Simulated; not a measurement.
```
Si3N4 (P6_3/m) as a reference phase
1.0
     7.62375    0.00000    0.00000
    -3.81187    6.60236    0.00000
     0.00000    0.00000    2.91078
Si N
6 8
Direct
  0.23247 0.82611 0.75000
  0.40635 0.23247 0.25000
  0.82611 0.59365 0.25000
  0.17389 0.40635 0.75000
  0.59365 0.76753 0.75000
  0.76753 0.17389 0.25000
  0.33333 0.66667 0.75000
  0.66667 0.33333 0.25000
  0.97038 0.67002 0.75000
  0.30037 0.97038 0.25000
  0.67002 0.69963 0.25000
  0.32998 0.30037 0.75000
  0.02962 0.32998 0.25000
  0.69963 0.02962 0.75000
# method: plane-wave PAW DFT, PBEsol; relaxation of a reference phase for chemical potentials; PAW set soft_1
# program: unnamed code
# settings: cutoff 420 eV, 4×4×9 k-mesh, smearing width 0.01 eV, PAW set soft 1
# cost: 1 run, 7.7 s in all on 4 threads of Arm Neoverse V2, shared host (the runs of this entry)
# formation energy from Si (diamond) and N (N2 molecule): -1.218 eV/atom
# volume per atom, start and end: 10.39 and 10.47 Å³
# cell vectors at the end, lengths: 7.624, 7.624, 2.911 Å
```

[Logs are printed without paths, hosts, clocks, repeated set-up lines and the standing remarks that a program may print on its own settings, such as how far it seeks lower states.]

[Hosts, paths, dates, database ids (printed as entryN), source tags and the programs' standing remarks are cut or masked in the printed files.]
